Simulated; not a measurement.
# H_i (bond centre, by O) in HfO2 (P2_1/c), charge 0, part 2 of 2

How does the lattice of HfO2 (P2_1/c) respond to H_i (bond centre, by O) at charge 0, and which states lie at the filling edge? The model is a cell of 96 host atoms with 1 H put in.

Plane-wave PAW DFT, r2SCAN; relaxation and single points of a defect supercell.

So far: Starting point; Geometry, r2SCAN.

## 3. Single point on the relaxed structure

Level of this step: plane-wave PAW DFT, r2SCAN; single point of a neutral defect supercell on the structure relaxed with r2SCAN; PAW set soft_1.

Defect states can disperse in a cell of this size, so the energy is taken again at a 2×2×2 shifted mesh, on the relaxed structure. This run also reports how far each state near the gap is spread, and the spin density at the nuclei.

The sampling is now a 2×2×2 shifted mesh.

Contents of q0_M1.point/input.yaml:

```yaml
crystal:
  checkpoint: "../q0_M1.relax.run"
  host: checkpoint
basis:
  ecutwfc: 500
  xc_grid: 2
hamiltonian:
  xc: r2scan
  pseudopotentials: { kind: paw, paw: { folder: soft_1 } }
kpoints:
  mp_grid: { grid: [2, 2, 2], shift: [0.5, 0.5, 0.5] }
magnetization:
  spin_polarized: true
  initial_magnetization: 1
  spin_locking: { lock_magnetization: hard }
scf:
  occupations: { method: fermi_dirac, width: 0.01 }
  max_iter: 100
output:
  forces: true
  eigenvalues: true
  charged_corrections:
    epsilon: [[5.04, 0.0, 0.14], [0.0, 5.07, 0.0], [0.14, 0.0, 4.75]]
    static_epsilon: [[20.65, 0.0, 1.35], [0.0, 18.84, 0.0], [1.35, 0.0, 15.26]]
    defect_position: [0.586124, 0.656826, 0.38854]
  eigenstates: { localisation: true }
  populations: true
  efg: {}
  band_densities: [{ bands: [v1, v1] }, { bands: [c1, c1] }]
  write_density: true
  write_potential: true
  volumetric_format: npy
checkpoint:
  read: "../q0_M1.relax.run"
  write: "../q0_M1.point.run"
  compress: false
  write_wavefunctions: false
  write_every: 100000
```

Started as:

```sh
$ dft run input.yaml --threads 6 --pin off --max-ram 37683MiB --backend cuda --events-out ev --progress --plain --runs-dir out
```

Numbers of over 12 decimals in the logs are rounded to 6 here.

What it wrote:

```text
[...]
crystal.checkpoint: the structure is that of <dir>, a `relax` run, at its step 13: its result, under r2scan at a charge of 0 e; 97 atoms read, 0 with a starting moment; crystal.structure_sha256 for this input is
Hf: output.efg is read without spin–orbit coupling, which moves field gradients at and beside such atoms by some per cent and up to a factor of two; PAW files take it under magnetization.noncollinear and magnetization.spin_orbit
[...]
concurrent solve slots: 4 of 6 are kept, ahead of what memory takes: no pass of the eigensolver takes more rounds on 4
[...]
GPU FFT provider: cuFFT
GPU libraries: cuBLAS 13.8.2, cuFFT 12.4.0, cuSOLVER 12.3.4
Crystal: 97 atoms, lattice volume = 1107.655 Å³
Basis set: ecut = 500 eV, 28081 PW (Γ), exchange–correlation on 150×160×160 points (8 copies of the dense FFT grid, shifted against one another)
Bands: 731, of which v1, the nominal top of the filled ones, is band 609 counted from 1 (608 counted from 0)
Symmetry: 1 space group operations
[...]
k-points: 4 of 8 (time reversal used)
[...]
Stability of the state it starts from, as read at its close in the collinear treatment: not read, because the mixer in use, unlike msr1, does not test its closes by its own steps (another_mixer); its run was given moments
Starting moments: Σ|m| = 1 μB on 97 of 97 sites; this step starts from the density that it was given
[...]
GPU buffer pool allocated for 480000 grid points (all kernels)
[...]
SCF iter   6: F=-540082.267353 eV  HF=-540082.267353 eV  |F-HF|=4.19e-9  |Δ(HF+E_count)|=   6.17e-9  Δρ=1.10e-6 (↑1.06e-6 ↓1.10e-6)  dr2=4.79e-8  dr2_τ=6.06e-10  dr2_m=4.51e-10  M=1.000 μB ∫|m|=1.065 μB  ethr=8.22e-12  ⟨swp⟩=9.0  Hψ=40497  notcnv=0
SCF 1 converged in 6 iterations: F = -540082.267353 eV  dr2 = 4.79e-8
  Residual-converged pass: ⟨swp⟩=1.5  Hψ=5884  notcnv=0  max |occ|·‖R‖ = 6.6e-9 eV (tolerance 1.0e-8 eV)  dr2=4.79e-8  dr2_τ=6.06e-10  dr2_m=4.51e-10  dr2_onsite=5.92e-9  max |Δocc| = 0.0e0
[...]
some or all of what a close reads of its open shells is tried by no SCF: some or all of their fillings by name were not asked, since the model of its bands would take too long in so large a cell. [...]
this state was not tested for a lower state beside it, because the mixer in use, unlike msr1, does not test its closes by its own steps (another_mixer; see scf.mixing.algorithm and scf.lower_state_search)
SCF converged after 6 iterations
Magnetization: 1.0000 μB (609.0000 up, 608.0000 down)
Absolute magnetization: 1.0750 μB (∫|ρ↑−ρ↓|, with the PAW one-centre terms)
[...]
Per-site moments (μB) at R_I (Å): [(0.000459847, 0.833257), (0.010375, 0.848411), (0.000419302, 0.843210), [... 94 left out ...]
Free energy (F): -540082.267353 eV
[...]
Internal energy: -540082.267353 eV  (E = F + TS)
E sigma→0 (E₀):  -540082.267353 eV
Fermi energy:    16.829603 (↑ 16.903658, ↓ 14.869066) eV
[...]
--- Forces (eV/Å), atoms counted from 1 ---
  atom   1  Hf     0.00182393    -0.00629562    -0.00009471
  atom   2  Hf    -0.01267095     0.00763602     0.00489961
  [... 32 atoms left out ...]
  atom  35  O     -0.00704728     0.00007789    -0.00179065
  [... 37 atoms left out ...]
  atom  73  Hf    -0.00145025    -0.01144779    -0.00227190
  [... 3 atoms left out ...]
  atom  77  O     -0.00382720     0.00723987    -0.00217156
  atom  78  O      0.00217616    -0.00038966    -0.00262479
  [... 2 atoms left out ...]
  atom  81  O     -0.00160145    -0.00398073     0.00668431
  [... 2 atoms left out ...]
  atom  84  O      0.00827279     0.00966303     0.00172575
  [... 3 atoms left out ...]
  atom  88  Hf    -0.00429909    -0.00162228     0.00421674
  [... 2 atoms left out ...]
  atom  91  O      0.00777639    -0.00192917    -0.00110947
  [... 5 atoms left out ...]
  atom  97  H     -0.00260181    -0.00337348    -0.00381935
  max |Σ_I F_I| component: 2.81e-3 eV/Å
--- PAW observables at the nuclei: V_zz in 10²¹ V/m², potentials from the cell's mean, atoms counted from 1 ---
  [... 2 lines on atoms farther from the defect left out ...]
  atom   2  Hf V_zz =    +5.944794   η = 0.6389   by run symmetry: allowed
            electrostatic potential = -14185.050905 V   contact ρ = 8672076.217710 e/Å³   contact ρ_s (e/Å³): all electrons -0.166768, valence -0.193497
  [... 64 lines on atoms farther from the defect left out ...]
  atom  35  O  V_zz =    +1.311628   η = 0.8892   by run symmetry: allowed
[...]
atom  73  Hf V_zz =   +15.339165   η = 0.1747   by run symmetry: allowed
[...]
atom  77  O  V_zz =    +1.549859   η = 0.4402   by run symmetry: allowed
[...]
atom  78  O  V_zz =    +0.920110   η = 0.1751   by run symmetry: allowed
[...]
atom  81  O  V_zz =    +1.193812   η = 0.9355   by run symmetry: allowed
[...]
atom  84  O  V_zz =    +9.664523   η = 0.2240   by run symmetry: allowed
[...]
atom  88  Hf V_zz =   +17.508852   η = 0.5994   by run symmetry: allowed
[...]
atom  91  O  V_zz =    +1.095141   η = 0.3709   by run symmetry: allowed
[...]
atom  97  H  V_zz =    +2.291865   η = 0.0855   by run symmetry: allowed
[...]
--- Band table (eV; the first three rows and the last of 8) ---
[...]
[... further k-points left out ...]
--- Löwdin populations: 97 sites ---
  site symbol       q [e]    m [muB]
     0     Hf     24.5062     0.0019
     1     Hf     24.5196     0.0301
  [... 32 atoms left out ...]
    34      O      6.6867     0.0015
  [... 37 atoms left out ...]
    72     Hf     24.5960     0.2265
  [... 3 atoms left out ...]
    76      O      6.7190     0.0030
    77      O      6.7019     0.0322
  [... 2 atoms left out ...]
    80      O      6.6686     0.0101
  [... 2 atoms left out ...]
    83      O      6.6492     0.0818
  [... 3 atoms left out ...]
    87     Hf     24.4907     0.0116
  [... 2 atoms left out ...]
    90      O      6.7237     0.0046
  [... 5 atoms left out ...]
    96      H      0.7030     0.0878
  spilling = 0.002734 (of n_electrons = 1217.000000)
--- Band densities, each state counted as filled ---
  window                                       electrons  max residual (eV)  cut levels
  bands: [v1, v1]                    1.000000 + 1.000000             1.3e-4           0
  bands: [c1, c1]                    1.000000 + 1.000000             9.3e-5           0
```

The job ended after 42 s (1 × NVIDIA H100 80GB HBM3 with 6 threads of AMD EPYC 7R13 (Zen 3), shared host; peak memory 5.2 GiB).

The column dr2 measures how far the density is from self-consistency, as an energy; F and HF (Harris–Foulkes) agree once it is small.

Under r2SCAN at a 2×2×2 shifted mesh the largest force component on this structure is 0.02 eV/Å.

States next to the filling edge at the first k-point, on the run's own zero (eigenstates.tsv). The participation number counts the atoms that a state is spread over, of 97; bands count from 0.

```csv
spin,band,energy (eV),occupation,participation,largest share on,share
down,602,12.150,1.00,39.2,O59,0.07
down,603,12.181,1.00,42.6,O57,0.05
down,604,12.250,1.00,61.4,O59,0.03
down,605,12.291,1.00,37.3,O59,0.05
down,606,12.454,1.00,20.3,O96,0.07
down,607,12.519,1.00,22.3,O59,0.07
down,608,17.242,0.00,27.5,Hf73,0.09
down,609,17.441,0.00,58.1,Hf38,0.04
down,610,17.527,0.00,55.9,Hf1,0.04
down,611,17.685,0.00,60.4,Hf13,0.04
down,612,17.741,0.00,56.0,Hf61,0.04
up,603,12.176,1.00,42.1,O57,0.05
up,604,12.245,1.00,61.3,O34,0.03
up,605,12.288,1.00,36.6,O59,0.05
up,606,12.450,1.00,19.9,O46,0.08
up,607,12.517,1.00,21.9,O59,0.07
up,608,16.445,1.00,10.9,H97,0.21
up,609,17.419,0.00,66.7,Hf38,0.03
up,610,17.473,0.00,63.2,Hf49,0.03
up,611,17.639,0.00,59.2,Hf39,0.03
up,612,17.715,0.00,55.8,Hf87,0.04
up,613,17.751,0.00,55.0,Hf2,0.05
```

Under r2SCAN at the first k-point of a 2×2×2 shifted mesh, the highest filled state is spin up, spread over 11 of 97 atoms, and the lowest empty one, 0.80 eV above it, is spin down, spread over 28 of 97 atoms.

Löwdin populations of the atoms near the centre, and their excess over far atoms of the same element, which can also hold differences between inequivalent host sites (the log counts sites from 0):

```csv
atom,distance from the centre (Å),electrons,excess
O84,1.08,6.649,-0.052
Hf73,1.13,24.596,0.100
H97,1.36,0.703,-
O91,2.11,6.724,0.022
O35,2.21,6.687,-0.015
O81,2.31,6.669,-0.033
Hf88,2.72,24.491,-0.005
O78,2.73,6.702,0.001
```

The largest moments in the atoms' spheres: Hf73 0.07, Hf76 0.04, O78 0.04, O84 0.04, Hf50 0.04, O56 0.03 μB.

Isotropic hyperfine couplings from the contact spin densities (Fermi contact term with core polarisation, no dipolar part), the largest:

```csv
atom,isotope,distance from the centre (Å),contact spin density (e/Å³),A (MHz)
O84,17O,1.08,0.864,-77.6
H97,1H,1.36,0.0671,44.4
Hf73,177Hf,1.13,-1.09,-29.3
Hf51,177Hf,5.73,0.893,24.0
Hf75,177Hf,4.33,0.819,22.0
Hf50,177Hf,3.30,-0.684,-18.4
O78,17O,2.73,0.202,-18.2
O56,17O,3.71,0.180,-16.1
Hf87,177Hf,3.77,0.234,6.3
Hf2,177Hf,3.09,-0.167,-4.5
```

Spin density in the ab plane at fractional z = 0.389, through the centre, with atoms of Hf and O and H within 0.45 Å of it.

Ten even steps from '0' (0.00 e/Å³) to '9' (0.14 e/Å³), each cell a mean:
```
00000000000000000000000000000
00000000000000000000000000000
00000000000000000000000000000
00000000000000000011000000000
00000000000000000022000000000
00000000000000000000000000000
00000000000000001210000000000
00000000000000000001000000000
00000000000000000013200000000
00000000000000064013310000000
00000000000000195023332001000
00000000000000010023334200000
00000000000000000011122100330
00000000000000000000000010010
00000000000000000000000000000
00000000000000000000000000000
00000000000000000000000000000
00000000000000000000000000000
00000000000000000000000000000
00000000000000000000000000000
00000000000000000000000000000
00000000000000000000000000000
00000000000000000000000000000
00000000000000000000000000000
```
Columns run along a (10.2 Å), rows up along b (10.4 Å). Atoms in or near the plane, at fractional coordinates: Hf at (0.14, 0.23), Hf at (0.35, 0.47), O at (0.04, 0.08), Hf at (0.14, 0.73), Hf at (0.36, 0.98), O at (0.03, 0.59), Hf at (0.64, 0.23), Hf at (0.86, 0.48), O at (0.54, 0.08), Hf at (0.65, 0.73), Hf at (0.86, 0.98), O at (0.53, 0.58), H at (0.58, 0.53).

Valence density in the ab plane at fractional z = 0.389, through the centre, with atoms of Hf and O and H within 0.45 Å of it. It is the smooth field of the valence electrons, not physical close to the nuclei.

Ten steps, logarithmic in the rise over the least value, from '0' (0 e/Å³) to '9' (43 e/Å³), each cell a mean:
```
00000000379951000000001599731
00000000246631000000001366421
10000000012212210000010112122
21000110000123321001100000123
21123210000012221123210000112
11367520000001111366410000001
01478630000000001477520000000
11245410000000011244310000000
33211100000001232111100000001
45310000000002454210000000013
44210000133212444210001244212
11100001478631222200002588621
00000001589841000000002699730
00000001367521000000001366411
10000000122212210000000111112
21000110000123321001100000123
21123210000012211233100000122
11367520000001112477410000001
01478630000000002587510000000
11245410000000011355310000000
33221100000001233211000000001
44310000000002454210000000012
44310000124322343200000134312
21100000268742121000001488631
```
Columns run along a (10.2 Å), rows up along b (10.4 Å). Atoms in or near the plane, at fractional coordinates: Hf at (0.14, 0.23), Hf at (0.35, 0.47), O at (0.04, 0.08), Hf at (0.14, 0.73), Hf at (0.36, 0.98), O at (0.03, 0.59), Hf at (0.64, 0.23), Hf at (0.86, 0.48), O at (0.54, 0.08), Hf at (0.65, 0.73), Hf at (0.86, 0.98), O at (0.53, 0.58), H at (0.58, 0.53).

Electrostatic potential energy in the ab plane at fractional z = 0.389, through the centre, with atoms of Hf and O and H within 0.45 Å of it. With pseudopotentials it is smooth inside the atoms' cores, unlike the true potential.

Ten even steps from '_' (-19 eV) to '@' (19 eV), each cell a mean:
```
@@@@@@@@@@@@%%**::__--..__==%%@@@@@@@@@@@@##==__::--__::**
@@@@@@@@@@@@@@##==______::**%%@@@@@@@@@@@@%%**::____..==##
%%@@@@@@@@@@@@%%##++====**##%%@@@@@@@@@@@@%%%%**====++####
##%%%%######%%%%%%%%%%%%##++++%%@@%%######%%%%%%%%%%%%##++
####++--::--**%%%%@@@@@@@@****%%##++--::==**%%%%@@@@@@%%##
%%**::______--**%%@@@@@@@@@@@@%%**..______==##%%@@@@@@@@@@
%%**..__..__::**%%@@@@@@@@@@@@%%++..______--##%%@@@@@@@@@@
%%##==..__..==##%%@@@@@@@@@@@@%%##==....::**%%@@@@@@@@@@@@
++==****++**##%%@@@@@@@@@@@@##++**##****##%%%%@@@@@@@@@@%%
____--%%%%%%%%%%%%######%%##..__..**%%%%%%%%%%##****##%%++
::::**@@@@@@%%##++::::--****..____==##@@@@%%**--....--****
%%%%@@@@@@@@%%++..__..__::**##**++==##@@%%##==__....__--##
@@@@@@@@@@@@##==__..--__..**%%@@%%%%@@@@@@##--__::::__::##
@@@@@@@@@@@@%%**::______--##@@@@@@@@@@@@@@%%**::____..++%%
@@@@@@@@@@@@%%%%**==--++**##%%@@@@@@@@@@@@%%%%**====**####
##@@%%######%%%%%%%%%%%%##++++%%%%%%####%%%%%%%%%%%%%%**==
##%%**--::==**%%%%@@@@@@@@####%%##==::::==##%%@@@@@@@@%%**
%%**::______--**%%@@@@@@@@@@@@##==______..++##@@@@@@@@@@@@
%%++..__..__::**%%@@@@@@@@@@@@##==________==##@@@@@@@@@@@@
%%##--..__..==##@@@@@@@@@@@@@@%%++::____::**%%@@@@@@@@@@@@
++==++++++++##%%@@@@@@@@@@@@##==++**++++**%%%%@@@@@@@@@@%%
____--%%%%%%%%%%%%######%%%%::__..**%%%%%%%%%%%%##**##%%**
....++@@@@@@%%%%**--..::==##--..--%%@@@@@@%%##==....--****
%%%%@@@@@@@@%%**::__..__..++##%%@@@@@@@@@@##++____..__::##
```
Columns run along a (10.2 Å; values clipped at the 3rd and 97th percentile), rows up along b (10.4 Å). Atoms in or near the plane, at fractional coordinates: Hf at (0.14, 0.23), Hf at (0.35, 0.47), O at (0.04, 0.08), Hf at (0.14, 0.73), Hf at (0.36, 0.98), O at (0.03, 0.59), Hf at (0.64, 0.23), Hf at (0.86, 0.48), O at (0.54, 0.08), Hf at (0.65, 0.73), Hf at (0.86, 0.98), O at (0.53, 0.58), H at (0.58, 0.53).

From the caveats of place-levels on the r2SCAN run of this state at a 2×2×2 shifted mesh, each cut to its opening words:

- charge 0 (1 μB): flagged: stability check not made

## 4. Results

```
charge                                                                 : 0
total moment                                                           : 1.00 μB, locked in the input
energy gained in the first finished relaxation of this state as set up : 15.50 eV, from the start as set up
largest displacement from the places given at the start                : 1.36 Å
neighbours of H97                                                      : O 1.03, Hf 2.24, O 2.30, O 2.43, O 2.50, Hf 2.53, O 2.54 Å
highest filled state at the first k-point                              : spin up, spread over 11 of 97 atoms
lowest empty state at the first k-point                                : 0.80 eV above it, spin down, spread over 28 of 97 atoms
largest contact hyperfine coupling                                     : -78 MHz (17O, O84)
```

In words: At charge 0 the cell relaxes by 15.50 eV from its start (a figure that depends in part on that start) in its first finished relaxation; after the last one (r2SCAN) atoms stand up to 1.36 Å from the places given at the start; at the first k-point the highest filled state is spread over 11 of 97 atoms and the lowest empty one lies 0.80 eV above it. place-levels (r2SCAN) holds charge 0 at 1 μB, and puts (+1/0) at 4.60 eV and (0/−1) at 4.74 eV (with band filling) above the valence top, with a gap of 4.60 eV. The energy fell by 15.505 eV from the randomly displaced start; against the sites as typed, H97 ends farthest off, by 1.36 Å, once the mean shift is taken out. H97 ends 1.36 Å from where it was put, so the defect's name tells the start alone. Keep in mind: r2SCAN makes the gap too small and tends to spread out bound carriers; spin–orbit coupling, which can matter with heavy atoms, is left out.

[Logs are printed without paths, hosts, clocks, repeated set-up lines and the standing remarks that a program may print on its own settings, such as how far it seeks lower states.]

[Hosts, paths, dates, database ids (printed as entryN), source tags and the programs' standing remarks are cut or masked in the printed files.]

[A defect's name tells the site on which it was built; relaxed atoms can leave that site.]

[For some hosts the program warned that the k-mesh of the response run may be too coarse for force constants and the static dielectric constant; such warnings are not shown here.]
